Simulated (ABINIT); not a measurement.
## GaAs (F-43m): a self-consistent loop beyond G0W0, cycle by cycle

How far does self-consistency move the gap of GaAs (F-43m)?

Calculated with ABINIT 10.8.3; PBE and many-body steps on it, plane waves.

**Experimental background.**

- Gap 1.51 eV: band-edge emission energy from PL (direct gap at Gamma); photoluminescence, 633 nm excitation; 77 K; bulk crystal (MBE GaAs matrix around a thin InAs wetting layer on semi-insulating GaAs (100)) (“Photoluminescence of InAs/GaAs quantum dots under direct two-photon excitation”, 2020, pmc:7331710).

- Gap 1.418 ± 0.005 eV: direct gap E0 at Gamma from PR; modulated photoreflectance, low-field lineshape fit; 300 K; bulk crystal (semi-insulating GaAs(001) reference substrate) (“Evidence of valence band perturbations in GaAsN/GaAs(001): A combined variable-angle spectroscopic ellipsometry and modulated photoreflectance investigation”, 2008, arxiv:0805.2212).

- Gap 1.42 eV: band-edge photoluminescence emission energy of the GaAs substrate; time-integrated photoluminescence; 300 K; bulk crystal ((001) GaAs substrate beneath GaBiAs epilayers) (“Investigation of the anisotropic electron g factor as a probe of the electronic structure of GaBixAs1-x/GaAs epilayers”, 2014, arxiv:1409.8467).

- Gap 1.412 ± 0.01 eV: direct gap E0 at Gamma from ellipsometry; variable-angle spectroscopic ellipsometry, parametric critical-point fit; 300 K; bulk crystal (semi-insulating GaAs(001) reference substrate with native oxide) (“Evidence of valence band perturbations in GaAsN/GaAs(001): A combined variable-angle spectroscopic ellipsometry and modulated photoreflectance investigation”, 2008, arxiv:0805.2212).

### Step 1. Set-up

It takes space group F-43m (No. 216, cubic). The conventional cell has a = 5.654 Å, b = 5.654 Å, c = 5.654 Å, α = 90.00°, β = 90.00°, γ = 90.00°. Nearest to Ga lie 4 As at 2.45 Å. As has 4 Ga at 2.45 Å nearest. Farther neighbours are not listed.

The cell and positions come from the Crystallography Open Database and are kept as given unless a step says otherwise.

### Step 2. Empty states on the mesh, 4×4×4 mesh, 364 bands

This step: ABINIT 10.8.3; DFT, PBE, plane waves, norm-conserving pseudopotentials.

The sums over transitions need many empty states on a uniform mesh; this step solves for them.

run.abi

```
acell 3*1.0 Angstrom
rprim 
  0.000000000000 2.826850000000 2.826850000000
  2.826850000000 0.000000000000 2.826850000000
  2.826850000000 2.826850000000 0.000000000000
ntypat 2
znucl 31 33
natom 2
typat 1 2
xred 
  0.000000000000 0.000000000000 0.000000000000
  0.250000000000 0.250000000000 0.250000000000
pp_dirpath "pseudos"
pseudos "Ga.upf, As.upf"
ecut 45
ngkpt 4 4 4
nshiftk 1
shiftk 0 0 0
kptopt 1
chksymbreak 0
irdden 1
istwfk *1
nband 364
prtvol 0
optdriver 6
gwr_task "HDIAGO"
paral_kgb 0
occopt 1
indata_prefix "in"
outdata_prefix "out"
tmpdata_prefix "tmp"
```

Launch:

```
> OMP_NUM_THREADS=1 mpirun -n 4 abinit run.abi > log
```

What it wrote:

```text
.Version 10.8.3 of ABINIT. v10.8.2 released Aug 2026.

 Symmetries : space group F-4 3 m (#216); Bravais cF (face-center cubic)
[... echo of the input left out ...]
== DATASET  1 ==================================================================
-   mpi_nproc: 4, omp_nthreads: 1 (-1 if OMP is not activated)

--- !DatasetInfo
iteration_state: {dtset: 1, }
dimensions: {natom: 2, nkpt: 8, mband: 364, nsppol: 1, nspinor: 1, nspden: 1, mpw: 4477, }
cutoff_energies: {ecut:  45.0, pawecutdg:  -1.0, }
[...]
Direct band gap semiconductor
 Fundamental gap:     0.508 (eV)
   VBM:     5.666 (eV) at k: [ 0.0000E+00,  0.0000E+00,  0.0000E+00]
   CBM:     6.174 (eV) at k: [ 0.0000E+00,  0.0000E+00,  0.0000E+00]
 Direct gap:         0.508 (eV) at k: [ 0.0000E+00,  0.0000E+00,  0.0000E+00]

== END DATASET(S) ==============================================================
================================================================================

 -outvars: echo values of variables after computation  --------
           etotal      0.0000000000E+00
            nband         364
             nkpt           8
          spgroup         216
 [... the other variables as echoed above ...]

 Calculation completed.
```

Run time: 2.2 min. Hardware: 4 MPI ranks of Arm Neoverse V1, shared host; peak memory 4.5 GiB.

This step gave:

| Property | Result |
| --- | --- |
| gap | 0.5078 eV |
| k of the valence top | 0, 0, 0 |
| k of the conduction bottom | 0, 0, 0 |
| least direct gap | 0.5078 eV |
| k points computed | 8 |
| lowest point of the top converged band, above the valence top | 207.2448 eV |

On this mesh the gap is 0.508 eV.

The density comes from a self-consistent run that is not shown.

### Step 3. Screening, 4×4×4 mesh, 356 bands, screening to 359.2 eV

The RPA dielectric matrix is built and inverted for each q.

This step: RPA screening on PBE, plane waves, norm-conserving pseudopotentials.

Changes to run.abi since step 2:

```diff
@@ -20,10 +20,11 @@
 chksymbreak 0
-irdden 1
 istwfk *1
-nband 364
-prtvol 0
-optdriver 6
-gwr_task "HDIAGO"
-paral_kgb 0
 occopt 1
+irdwfk 1
+optdriver 3
+nband 356
+ecuteps 13.2
+inclvkb 2
+awtr 1
+symchi 1
 indata_prefix "in"
```

What it wrote:

```text
.Version 10.8.3 of ABINIT. v10.8.2 released Aug 2026.

 Symmetries : space group F-4 3 m (#216); Bravais cF (face-center cubic)
[... echo of the input left out ...]
== DATASET  1 ==================================================================
-   mpi_nproc: 4, omp_nthreads: 1 (-1 if OMP is not activated)

--- !DatasetInfo
iteration_state: {dtset: 1, }
dimensions: {natom: 2, nkpt: 8, mband: 356, nsppol: 1, nspinor: 1, nspden: 1, mpw: 4477, }
cutoff_energies: {ecut:  45.0, pawecutdg:  -1.0, }
electrons: {nelect:   4.40000000E+01, charge:   0.00000000E+00, occopt:   1.00000000E+00, tsmear:   1.00000000E-02, }

 SCREENING: Calculation of the susceptibility and dielectric matrices

 Based on a program developped by R.W. Godby, V. Olevano, G. Onida, and L. Reining.
 Incorporated in ABINIT by V. Olevano, G.-M. Rignanese, and M. Torrent.
.Using double precision arithmetic ; gwpc =  8

[... cell and pseudopotentials left out ...]
--------------------------------------------------------------------------------

 ==== K-mesh for the wavefunctions ====
 Number of points in the irreducible wedge :     8
[... list of points left out ...]
 Together with 24 symmetry operations and time-reversal symmetry
 yields    64 points in the full Brillouin Zone.

 ==== Q-mesh for the screening function ====
 Number of points in the irreducible wedge :     8
[... list of points left out ...]
 Together with 24 symmetry operations and time-reversal symmetry
 yields    64 points in the full Brillouin Zone.

 setmesh: FFT mesh size selected  =    36x   36x   36
          total number of points  =        46656

 vcoul_init : cutoff-mode = AUXILIARY_FUNCTION
 q-points for optical limit:   1
     1)      0.000010    0.000020    0.000030

- screening: taking advantage of time-reversal symmetry
- Maximum band index for partially occupied states nbvw = 22
- Remaining bands to be divided among processors   nbcw = 334
- Number of bands treated by each node ~83

 Number of electrons calculated from density =   44.0000; Expected =   44.0000
 average of density, n =  0.144317
 r_s =    1.1827
 omega_plasma =   36.6450 [eV]

 calculating chi0 at frequencies [eV] :
  1    0.000000E+00    0.000000E+00
  2    0.000000E+00    3.664498E+01

--------------------------------------------------------------------------------
  q-point number  1        q = ( 0.000000, 0.000000, 0.000000) [r.l.u.]
--------------------------------------------------------------------------------
[... chi0 elements left out ...]
 For q-point:  0.000010 0.000020 0.000030
  dielectric constant = 141.1300
  dielectric constant without local fields = 149.5828

  Average fulfillment of the sum rule on Im[epsilon] for q-point    1 :     68.24  [%]
[... wings left out ...]
  q-point number  2        q = ( 0.250000, 0.000000, 0.000000) [r.l.u.]
--------------------------------------------------------------------------------
[... chi0 elements left out ...]
  Average fulfillment of the sum rule on Im[epsilon] for q-point    2 :     75.76  [%]

 [... 6 further q-points ...]
```

It took 13 min on 4 MPI ranks; peak memory 3.1 GiB.

Numbers from this step:

* ε∞ with local fields, on this mesh, along the program's q direction: 141.1
* the same without local fields: 149.6
* plasma frequency: 36.65 eV
* plane waves in the screening matrix: 725

Local fields lower ε∞ by 6 %. The value itself is an artefact of the mesh, where one narrow direct gap carries too much weight.

### Step 4. G0W0

The self-energy is evaluated for the states that the input lists, and the levels follow from it, in one-shot runs by the linearised quasiparticle equation.

This step: G0W0 on PBE, plane waves, norm-conserving pseudopotentials.

Changes to run.abi since step 3:

```diff
@@ -23,8 +23,19 @@
 irdwfk 1
-optdriver 3
+optdriver 4
 nband 356
+gwcalctyp 0
+ecutsigx 45
+symsigma 1
+nkptgw 3
+kptgw 
+  0.0000000000 0.0000000000 0.0000000000
+  0.5000000000 0.0000000000 0.0000000000
+  0.5000000000 0.5000000000 0.0000000000
+bdgw 
+  20 26
+  21 25
+  21 24
 ecuteps 13.2
-inclvkb 2
-awtr 1
-symchi 1
+irdscr 1
+ppmodel 1
 indata_prefix "in"
```

What it wrote:

```text
.Version 10.8.3 of ABINIT. v10.8.2 released Aug 2026.

 Symmetries : space group F-4 3 m (#216); Bravais cF (face-center cubic)
[... echo of the input left out ...]
== DATASET  1 ==================================================================
-   mpi_nproc: 4, omp_nthreads: 1 (-1 if OMP is not activated)

--- !DatasetInfo
iteration_state: {dtset: 1, }
dimensions: {natom: 2, nkpt: 8, mband: 356, nsppol: 1, nspinor: 1, nspden: 1, mpw: 4477, }
cutoff_energies: {ecut:  45.0, pawecutdg:  -1.0, }
electrons: {nelect:   4.40000000E+01, charge:   0.00000000E+00, occopt:   1.00000000E+00, tsmear:   1.00000000E-02, }

 SIGMA: Calculation of the GW corrections

 Based on a program developped by R.W. Godby, V. Olevano, G. Onida, and L. Reining.
 Incorporated in ABINIT by V. Olevano, G.-M. Rignanese, and M. Torrent.
.Using double precision arithmetic ; gwpc =  8

[... cell and pseudopotentials left out ...]
--------------------------------------------------------------------------------

 ==== K-mesh for the wavefunctions ====
 Number of points in the irreducible wedge :     8
[... list of points left out ...]
 Together with 24 symmetry operations and time-reversal symmetry
 yields    64 points in the full Brillouin Zone.

 ==== Q-mesh for screening function ====
 Number of points in the irreducible wedge :     8
[... list of points left out ...]
 Together with 24 symmetry operations and time-reversal symmetry
 yields    64 points in the full Brillouin Zone.

 vcoul_init : cutoff-mode = AUXILIARY_FUNCTION
 q-points for optical limit:   1
     1)      0.000010    0.000020    0.000030
 setmesh: FFT mesh size selected  =    45x   45x   45
          total number of points  =        91125

 Number of electrons calculated from density =   44.0000; Expected =   44.0000
 average of density, n =  0.144317
 r_s =    1.1827
 omega_plasma =   36.6450 [eV]

 === KS Band Gaps ===
  >>>> For spin  1
   Minimum direct gap =   0.5078 [eV], located at k-point      :   0.0000  0.0000  0.0000
   Fundamental gap    =   0.5078 [eV], Top of valence bands at :   0.0000  0.0000  0.0000
                                       Bottom of conduction at :   0.0000  0.0000  0.0000
 SIGMA fundamental parameters:
 PLASMON POLE MODEL  1
 number of plane-waves for SigmaX                 4477
 number of plane-waves for SigmaC and W            725
 number of plane-waves for wavefunctions          4477
 number of bands                                   356
 number of independent spin polarizations            1
 number of spinorial components                      1
 number of k-points in IBZ                           8
 number of q-points in IBZ                           8
 number of symmetry operations                      24
 number of k-points in BZ                           64
 number of q-points in BZ                           64
 number of frequencies for dSigma/dE                 9
 frequency step for dSigma/dE [eV]                0.25
 number of omega for Sigma on real axis              0
 max omega for Sigma on real axis  [eV]           0.00
 zcut for avoiding poles [eV]                     0.10

 EPSILON^-1 parameters (SCR file):
 dimension of the eps^-1 matrix on file            725
 dimension of the eps^-1 matrix used               725
 number of plane-waves for wavefunctions          4477
 number of bands                                   356
 number of q-points in IBZ                           8
 number of frequencies                               2
 number of real frequencies                          1
 number of imag frequencies                          1

 matrix elements of self-energy operator (all in [eV])

 Perturbative Calculation

--- !SelfEnergy_ee
iteration_state: {dtset: 1, }
kpoint     : [   0.000,    0.000,    0.000, ]
spin       : 1
KS_gap     :    0.508
QP_gap     :    1.069
Delta_QP_KS:    0.561
data: !SigmaeeData |
     Band     E0 <VxcDFT>   SigX SigC(E0)      Z dSigC/dE  Sig(E)    E-E0       E
       20   5.666 -14.357 -16.013   0.871   0.799  -0.251 -14.984  -0.628   5.039
       21   5.666 -14.357 -16.013   0.871   0.799  -0.251 -14.984  -0.628   5.039
       22   5.666 -14.357 -16.013   0.871   0.799  -0.251 -14.984  -0.628   5.039
       23   6.174 -14.700 -10.607  -4.176   0.803  -0.245 -14.766  -0.067   6.107
       24   9.403 -11.528  -7.015  -4.556   0.805  -0.243 -11.562  -0.035   9.369
       25   9.403 -11.528  -7.015  -4.556   0.805  -0.243 -11.562  -0.035   9.369
[...]
--- !SelfEnergy_ee
iteration_state: {dtset: 1, }
kpoint     : [   0.500,    0.000,    0.000, ]
spin       : 1
KS_gap     :    2.138
QP_gap     :    2.718
Delta_QP_KS:    0.580
data: !SigmaeeData |
     Band     E0 <VxcDFT>   SigX SigC(E0)      Z dSigC/dE  Sig(E)    E-E0       E
[...]
--- !SelfEnergy_ee
iteration_state: {dtset: 1, }
kpoint     : [   0.500,    0.500,    0.000, ]
spin       : 1
KS_gap     :    4.146
QP_gap     :    4.677
Delta_QP_KS:    0.531
data: !SigmaeeData |
     Band     E0 <VxcDFT>   SigX SigC(E0)      Z dSigC/dE  Sig(E)    E-E0       E
[...]
22   2.990 -12.394 -15.048   1.643   0.789  -0.268 -13.191  -0.797   2.194
       23   7.136  -9.878  -6.148  -4.055   0.816  -0.226 -10.143  -0.265   6.871
       24   7.328 -11.160  -7.274  -4.104   0.811  -0.233 -11.337  -0.177   7.151

== END DATASET(S) ==============================================================
================================================================================

 -outvars: echo values of variables after computation  --------
           etotal      0.0000000000E+00
            nband         356
             nkpt           8
          spgroup         216
 [... the other variables as echoed above ...]

 Calculation completed.
```

Run time: 6.3 min. Hardware: 4 MPI ranks; peak memory 3.7 GiB; 25 min of CPU time.

This step gave:

```yaml
g0w0_gap_on_the_points_computed: 1.068 eV
starting_gap_on_the_mesh: 0.5078 eV
k_of_the_valence_top: 0, 0, 0
k_of_the_conduction_bottom: 0, 0, 0
z_at_the_valence_top: 0.799
z_at_the_conduction_bottom: 0.803
least_direct_g0w0_gap_on_the_computed_points: 1.068 eV
```

The gap on the mesh goes from 0.51 eV to 1.07 eV, a correction of +0.56 eV.

### Step 5. evGW0, cycle 1

This step: evGW0 on PBE, plane waves, norm-conserving pseudopotentials.

Changes to run.abi since step 4:

```diff
@@ -25,14 +25,24 @@
 nband 356
-gwcalctyp 0
+gwcalctyp 10
 ecutsigx 45
 symsigma 1
-nkptgw 3
+nkptgw 8
 kptgw 
   0.0000000000 0.0000000000 0.0000000000
+  0.2500000000 0.0000000000 0.0000000000
   0.5000000000 0.0000000000 0.0000000000
+  0.2500000000 0.2500000000 0.0000000000
+  0.5000000000 0.2500000000 0.0000000000
+  -0.2500000000 0.2500000000 0.0000000000
   0.5000000000 0.5000000000 0.0000000000
+  -0.2500000000 0.5000000000 0.2500000000
 bdgw 
   20 26
-  21 25
-  21 24
+  20 26
+  20 26
+  20 26
+  20 26
+  20 26
+  20 26
+  20 26
 ecuteps 13.2
```

What it wrote:

```text
.Version 10.8.3 of ABINIT. v10.8.2 released Aug 2026.

 Symmetries : space group F-4 3 m (#216); Bravais cF (face-center cubic)
[... echo of the input left out ...]
== DATASET  1 ==================================================================
-   mpi_nproc: 4, omp_nthreads: 1 (-1 if OMP is not activated)

--- !DatasetInfo
iteration_state: {dtset: 1, }
dimensions: {natom: 2, nkpt: 8, mband: 356, nsppol: 1, nspinor: 1, nspden: 1, mpw: 4477, }
cutoff_energies: {ecut:  45.0, pawecutdg:  -1.0, }
electrons: {nelect:   4.40000000E+01, charge:   0.00000000E+00, occopt:   1.00000000E+00, tsmear:   1.00000000E-02, }

 SIGMA: Calculation of the GW corrections

 Based on a program developped by R.W. Godby, V. Olevano, G. Onida, and L. Reining.
 Incorporated in ABINIT by V. Olevano, G.-M. Rignanese, and M. Torrent.
.Using double precision arithmetic ; gwpc =  8

[... cell and pseudopotentials left out ...]
--------------------------------------------------------------------------------

 ==== K-mesh for the wavefunctions ====
 Number of points in the irreducible wedge :     8
[... list of points left out ...]
 Together with 24 symmetry operations and time-reversal symmetry
 yields    64 points in the full Brillouin Zone.

 ==== Q-mesh for screening function ====
 Number of points in the irreducible wedge :     8
[... list of points left out ...]
 Together with 24 symmetry operations and time-reversal symmetry
 yields    64 points in the full Brillouin Zone.

 vcoul_init : cutoff-mode = AUXILIARY_FUNCTION
 q-points for optical limit:   1
     1)      0.000010    0.000020    0.000030
 setmesh: FFT mesh size selected  =    45x   45x   45
          total number of points  =        91125

 Number of electrons calculated from density =   44.0000; Expected =   44.0000
[...]
spin       : 1
KS_gap     :    4.146
QP_gap     :    4.677
Delta_QP_KS:    0.531
data: !SigmaeeData |
     Band     E_DFT   <VxcDFT>   E(N-1)  <Hhartree>   SigX  SigC[E(N-1)]    Z     dSigC/dE  Sig[E(N)]  DeltaE  E(N)_pert E(N)_diago
[...]
--- !SelfEnergy_ee
iteration_state: {dtset: 1, }
kpoint     : [  -0.250,    0.500,    0.250, ]
spin       : 1
KS_gap     :    7.962
QP_gap     :    8.858
Delta_QP_KS:    0.896
data: !SigmaeeData |
     Band     E_DFT   <VxcDFT>   E(N-1)  <Hhartree>   SigX  SigC[E(N-1)]    Z     dSigC/dE  Sig[E(N)]  DeltaE  E(N)_pert E(N)_diago
[...]
25    11.082   -11.668    11.082    22.750    -6.525    -5.181     0.794    -0.260   -11.698    -0.030    11.052    11.044
       26    11.720   -10.363    11.720    22.083    -5.657    -4.905     0.809    -0.236   -10.524    -0.161    11.559    11.521

 New Fermi energy :        2.016128E-01 Ha ,    5.486164E+00 eV

 === QP Band Gaps ===
  >>>> For spin  1
   Minimum direct gap =   1.2096 [eV], located at k-point      :   0.0000  0.0000  0.0000
   Fundamental gap    =   1.2096 [eV], Top of valence bands at :   0.0000  0.0000  0.0000
                                       Bottom of conduction at :   0.0000  0.0000  0.0000

 writing QP data on file : out_QPS

 Convergence of QP corrections
 >>>>> For spin  1 <<<<<
.  kptgw no:  1; Maximum DeltaE = ( -11.964  -0.000) for band index:  2
.  kptgw no:  2; Maximum DeltaE = ( -10.143  -0.000) for band index:  1
.  kptgw no:  3; Maximum DeltaE = ( -13.495   0.000) for band index:  1
[...]
.  kptgw no:  7; Maximum DeltaE = (  -0.725  -0.000) for band index:  1
.  kptgw no:  8; Maximum DeltaE = (  -0.755   0.000) for band index:  1

== END DATASET(S) ==============================================================
================================================================================

 -outvars: echo values of variables after computation  --------
           etotal      0.0000000000E+00
            nband         356
             nkpt           8
          spgroup         216
 [... the other variables as echoed above ...]

 Calculation completed.
```

Wall time 39 min (4 MPI ranks); peak memory 3.9 GiB; 2.6 h of CPU time.

This step gave:

| Property | Result |
| --- | --- |
| quasiparticle gap on the mesh | 1.21 eV |
| gap of the density functional on the mesh | 0.5078 eV |
| k of the valence top | 0, 0, 0 |
| k of the conduction bottom | 0, 0, 0 |
| Z at the valence top | 0.799 |
| Z at the conduction bottom | 0.803 |
| least direct quasiparticle gap on the computed points | 1.21 eV |

Against G0W0 in ABINIT (4×4×4 mesh, 356 bands, screening to 359.2 eV, Godby-Needs plasmon pole), the gap moves by +0.142 eV. This first cycle still uses the starting levels; it takes the full correction, at all points of the mesh, and its linearised value is 1.068 eV.

[end of part 1 of 2]

[Paths, hosts, dates, memory and timing lines, banners, echoed tables and standing remarks are left out of the program output.]

[Logs are printed without paths, hosts, clocks, repeated set-up lines and the standing remarks that a program may print on its own settings, such as how far it seeks lower states.]

[Runs of the session that timed out or met a known fault of the program may be left out.]

[Hosts, paths, dates, database ids (printed as entryN), source tags and the programs' standing remarks are cut or masked in the printed files.]

[G0W0 gaps are taken among the corrected bands and points alone; a level outside them can change the order at an edge.]

[Where the unnamed code stands beside ABINIT at settings called matched, ABINIT's density can come from a denser mesh and the files from another edition; pairs whose starting gaps differed by over 0.03 eV were left out, so agreement reads better than it is.]
